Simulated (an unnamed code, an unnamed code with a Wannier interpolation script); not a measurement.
# FeS2 (Marcasite): what limits a Wannier interpolation of GW

Wanted: errors and cost of interpolated bands of FeS2 (Marcasite) under coarser or faulty settings.

Main program and level: unnamed code; maximally localised Wannier functions, LDA, plane waves, PAW.

This is a report of a sequence of runs, with most program output left out.

The database entry behind the starting cell differs from later determinations by our own check (an axis about 0.6 % short against later determinations), so it need not match the best structure at ambient conditions.

In doubt: one-shot GW on d or f shells is unsure (steps 5, 6, 7), so the values of those runs are not to be relied on.

**1. Starting point**

It takes space group Pnnm (No. 58, orthorhombic). Conventional cell: a = 4.440 Å, b = 5.390 Å, c = 3.370 Å, α = 90.00°, β = 90.00°, γ = 90.00°. Nearest to Fe lie 6 S at 2.21 to 2.24 Å. Nearest to S lie 3 Fe at 2.21 to 2.24 Å and 1 S at 2.25 Å. Farther neighbours and most contacts between anions are not listed.

The cell and positions come from the Crystallography Open Database and are kept as given unless a step says otherwise. The default PAW set here is soft_2. Its files were made with PBE.

**2. Wannier model on 8×8×12**

Localised functions give a small Hamiltonian that interpolates between mesh points at no cost.

Contents of input.yaml:

```yaml
crystal:
  lattice:
    - [4.44, 0.0, 0.0]
    - [0.0, 5.39, 0.0]
    - [0.0, 0.0, 3.37]
  atoms:
    - { symbol: Fe, position: [0.0, 0.0, 0.0] }
    - { symbol: Fe, position: [0.5, 0.5, 0.5] }
    - { symbol: S, position: [0.203, 0.375, 0.0] }
    - { symbol: S, position: [0.297, 0.875, 0.5] }
    - { symbol: S, position: [0.797, 0.625, 0.0] }
    - { symbol: S, position: [0.703, 0.125, 0.5] }
kpoints:
  mp_grid: { grid: [4, 4, 6] }
hamiltonian:
  xc: lda
scf:
  occupations: { method: fixed }
  n_extra_bands: 42
output:
  wannier:
    kmesh: [8, 8, 12]
    projections: [{ species: Fe, l: d, shell: 3 }, { species: S, l: p, shell: 3 }]
    minimise: true
    write_hr: true
    seedname: w
    conv_tol: 1.0e-07
    max_iter: 4000
    disentanglement:
      window: [4.54, 17.5]
      frozen_window: [4.54, 14.5]
      conv_tol: 1.0e-08
```

Started as:

```sh
$ dft run input.yaml --threads 16 --pin off --max-ram 27648MiB --backend cpu --events-out ev --progress --plain --runs-dir out
```

Wall time 15 s (16 threads of Arm Neoverse V2, shared host); peak memory 2 GiB; 2.7 min of CPU time.

Numbers from this step:

| Item | Value |
| --- | --- |
| gauge-invariant spread | 29.57 Å² |
| diagonal spread | 0.02214 Å² |
| off-diagonal spread | 1.666 Å² |
| total spread | 31.26 Å² |
| least projectability | 0.5171 |
| localisation steps | 13 |
| disentanglement steps | 3 |
| r.m.s. interpolation error | 1.55e-4 eV |
| r.m.s. error near the gap | 1.31e-4 eV |

Near the gap the model misses directly solved bands by 0.1 meV r.m.s. and by 2 meV at most in the window tested. This tests the starting bands, not the corrections carried with them.

**3. Wannier model on 4×4×6**

Changes to input.yaml since step 2:

```diff
@@ -21,3 +21,3 @@
   wannier:
-    kmesh: [8, 8, 12]
+    kmesh: [4, 4, 6]
     projections: [{ species: Fe, l: d, shell: 3 }, { species: S, l: p, shell: 3 }]
```

Wall time 3.8 s (16 threads); peak memory 0.81 GiB.

This step gave:

```yaml
gauge_invariant_spread: 27.99 Å²
diagonal_spread: 0.02139 Å²
off_diagonal_spread: 1.777 Å²
total_spread: 29.79 Å²
least_projectability: 0.5171
localisation_steps: 14
disentanglement_steps: 3
r_m_s_interpolation_error: 0.004156 eV
r_m_s_error_near_the_gap: 0.003573 eV
```

Near the gap the model misses directly solved bands by 3.6 meV r.m.s. and by 36 meV at most in the window tested. This tests the starting bands, not the corrections carried with them.

Frozen up to 1.99 eV; above it the model need not follow the bands. The electronic bands at the labelled points (eV, zero at the valence-band top; v1 is the highest filled band, c1 the lowest empty one):

```tsv
point	v4	v3	v2	v1	c1	c2	c3	c4
Γ	-1.07	-0.89	-0.86	-0.62	1.07	1.31	2.60	2.98
halfway	-0.96	-0.85	-0.83	-0.40	1.48	1.61	1.91	2.12
X	-0.78	-0.78	-0.17	-0.17	1.67	1.67	1.75	1.75
halfway	-0.91	-0.91	-0.52	-0.52	1.63	1.63	1.77	1.77
S	-1.26	-1.26	-1.03	-1.03	1.26	1.26	1.86	1.86
halfway	-0.94	-0.94	-0.55	-0.55	1.33	1.33	2.28	2.28
Y	-0.94	-0.94	-0.40	-0.40	1.02	1.02	2.34	2.34
halfway	-1.07	-0.84	-0.69	-0.57	0.99	1.14	2.54	2.70
Γ	-1.07	-0.89	-0.86	-0.62	1.07	1.31	2.60	2.98
halfway	-1.09	-1.06	-0.23	-0.10	1.47	1.51	1.52	2.36
Z	-1.01	-1.01	-0.46	-0.46	1.33	1.33	1.57	1.57
halfway	-0.94	-0.94	-0.41	-0.41	1.17	1.17	1.70	1.70
U	-0.88	-0.88	-0.39	-0.39	1.38	1.38	1.79	1.79
halfway	-1.01	-1.01	-0.39	-0.39	1.43	1.43	1.69	1.69
R	-0.72	-0.72	-0.40	-0.40	1.48	1.48	1.98	1.98
halfway	-1.20	-1.20	-0.42	-0.42	1.06	1.06	2.16	2.16
T	-1.57	-1.57	-0.43	-0.43	0.69	0.69	2.10	2.10
halfway	-1.11	-1.11	-0.44	-0.44	0.95	0.95	1.94	1.94
Z	-1.01	-1.01	-0.46	-0.46	1.33	1.33	1.57	1.57
jump to X	-0.78	-0.78	-0.17	-0.17	1.67	1.67	1.75	1.75
halfway	-1.01	-1.01	-0.30	-0.30	0.92	0.92	2.10	2.10
U	-0.88	-0.88	-0.39	-0.39	1.38	1.38	1.79	1.79
jump to Y	-0.94	-0.94	-0.40	-0.40	1.02	1.02	2.34	2.34
halfway	-1.05	-1.05	-0.08	-0.08	1.21	1.21	1.83	1.83
T	-1.57	-1.57	-0.43	-0.43	0.69	0.69	2.10	2.10
jump to S	-1.26	-1.26	-1.03	-1.03	1.26	1.26	1.86	1.86
```

The same for Kohn-Sham, solved directly:

```tsv
point	v4	v3	v2	v1	c1	c2	c3	c4
Γ	-1.07	-0.89	-0.86	-0.62	1.07	1.31	2.60	2.98
X	-0.78	-0.78	-0.17	-0.17	1.67	1.67	1.75	1.75
S	-1.26	-1.26	-1.03	-1.03	1.26	1.26	1.86	1.86
Y	-0.94	-0.94	-0.40	-0.40	1.02	1.02	2.34	2.34
Γ	-1.07	-0.89	-0.86	-0.62	1.07	1.31	2.60	2.98
Z	-1.01	-1.01	-0.46	-0.46	1.33	1.33	1.57	1.57
U	-0.88	-0.88	-0.39	-0.39	1.38	1.38	1.79	1.79
R	-0.72	-0.72	-0.40	-0.40	1.48	1.48	1.98	1.98
T	-1.57	-1.57	-0.43	-0.43	0.69	0.69	2.10	2.10
Z	-1.01	-1.01	-0.46	-0.46	1.33	1.33	1.57	1.57
X	-0.78	-0.78	-0.17	-0.17	1.67	1.67	1.75	1.75
U	-0.88	-0.88	-0.39	-0.39	1.38	1.38	1.79	1.79
Y	-0.94	-0.94	-0.40	-0.40	1.02	1.02	2.34	2.34
T	-1.57	-1.57	-0.43	-0.43	0.69	0.69	2.10	2.10
```

**4. A faulty Wannier input**

Changes to input.yaml since step 3:

```diff
@@ -22,3 +22,3 @@
     kmesh: [4, 4, 6]
-    projections: [{ species: Fe, l: d, shell: 3 }, { species: S, l: p, shell: 3 }]
+    projections: [{ species: S, l: p, shell: 3 }]
     minimise: true
```

Elapsed: 3.4 s, on 16 threads; peak memory 0.81 GiB.

The run ended with an error after its SCF cycle had converged; no result of it is taken.

The program's message: “Error: <dir> frozen window holds 18 > num_wann = 12 bands at ik = 0 (ik counts from 0, the k-points of the .win, .mmn and .eig files from 1)”

The fault put into this input: trial orbitals that do not span the target bands.

**5. G0W0: 4×4×6 mesh, 336 empty bands, screening to 150 eV**

Now the one-shot GW correction: screening in the RPA, then the self-energy of the levels asked for.

This step: G0W0 on LDA, plane waves, PAW.

input.yaml, the sections that differ from step 4:

```yaml
scf:
  occupations: { method: fixed }
gw:
  n_empty_bands: 336
  ecut_chi: 150.0
  qp_bands: [v16, c4]
  screening: { model: contour_deformation }
# crystal, kpoints, hamiltonian: as in step 4
# output: removed
```

Elapsed: 11 min, on 16 threads; peak memory 3.6 GiB.

The G0W0 gap on the mesh is 0.694 eV.

**6. G0W0: 2×2×3 mesh, 336 empty bands, screening to 150 eV**

Changes to input.yaml since step 5:

```diff
@@ -13,3 +13,3 @@
 kpoints:
-  mp_grid: { grid: [4, 4, 6] }
+  mp_grid: { grid: [2, 2, 3] }
 hamiltonian:
```

The job ended after 28 s (16 threads; peak memory 1.8 GiB).

The G0W0 gap on the mesh is 0.690 eV.

**7. G0W0: 4×4×6 mesh, 156 empty bands, screening to 90 eV, plasmon pole**

input.yaml, the sections that differ from step 6:

```yaml
kpoints:
  mp_grid: { grid: [4, 4, 6] }
gw:
  n_empty_bands: 156
  ecut_chi: 90
  qp_bands: [v16, c4]
  screening: { model: godby_needs }
# crystal, hamiltonian, scf: as in step 6
```

It took 2.5 min on 16 threads; peak memory 1.5 GiB.

The G0W0 gap on the mesh is 0.733 eV.

**8. Interpolated results**

Times are wall times on 16 threads of Arm Neoverse V2, shared host, good to a factor of about two.

```tsv
GW mesh	empty bands	cutoff (eV)	frequency	gap on mesh (eV)	gap over zone (eV)	direct gap (eV)	valence width (eV)	GW time
4×4×6	336	150	contour deformation	0.694	0.665	1.068	8.563	11 min
2×2×3	336	150	contour deformation	0.690	0.619	1.042	8.597	28 s
4×4×6	156	90	plasmon pole	0.733	0.685	1.068	8.823	2.5 min
```

**9. What came out**

- 4×4×6 mesh, 336 empty bands, screening to 150 eV: 0.67 eV
- 2×2×3 mesh, 336 empty bands, screening to 150 eV: 0.62 eV
- 4×4×6 mesh, 156 empty bands, screening to 90 eV, plasmon pole: 0.68 eV

**Reading.** The largest change, −0.05 eV in the gap over the zone, comes with 2×2×3 mesh, 336 empty bands, screening to 150 eV. The first run is a reference, not a converged one, and where a row moves several settings no single cause can be named. Rows on another GW mesh add that mesh's corrections to the bands of the one model. Coarser Wannier mesh (4×4×6): the miss near the gap goes from under 1 (the model on 8×8×12) to 4 meV and the total spread from 31.3 to 29.8 Å². With 2×2×3 mesh, 336 empty bands, screening to 150 eV the gap over the zone moves by −0.05 eV and that on the mesh by −0.004 eV. With 4×4×6 mesh, 156 empty bands, screening to 90 eV, plasmon pole the gap over the zone moves by +0.02 eV and that on the mesh by +0.04 eV. Gaps over the zone and on the mesh differ where an edge lies off the mesh, or where a GW run starts from another density: the starting gap over the zone is 0.689 eV, on the GW meshes it is 0.783 eV and 1.025 eV. The 4×4×6 mesh is coarse for this cell (its supercell is 18 Å along the shortest edge). The RPA ε∞ on it, from the LDA start, is 19.68, 21.41 and 22.28; such meshes misread the long-range screening, most where the gap is narrow. The runs have no spin polarisation. For a closed low-spin shell that is the natural state; where a d or f shell is open it is a constraint, and the gap is then not the crystal's own. With d states at the gap, one-shot GW leans hard on its start.

[Paths, hosts, dates, memory and timing lines, banners, echoed tables and standing remarks are left out of the program output.]

[Logs are printed without paths, hosts, clocks, repeated set-up lines and the standing remarks that a program may print on its own settings, such as how far it seeks lower states.]

[Runs of the session that timed out or met a known fault of the program may be left out.]

[Hosts, paths, dates, database ids (printed as entryN), source tags and the programs' standing remarks are cut or masked in the printed files.]
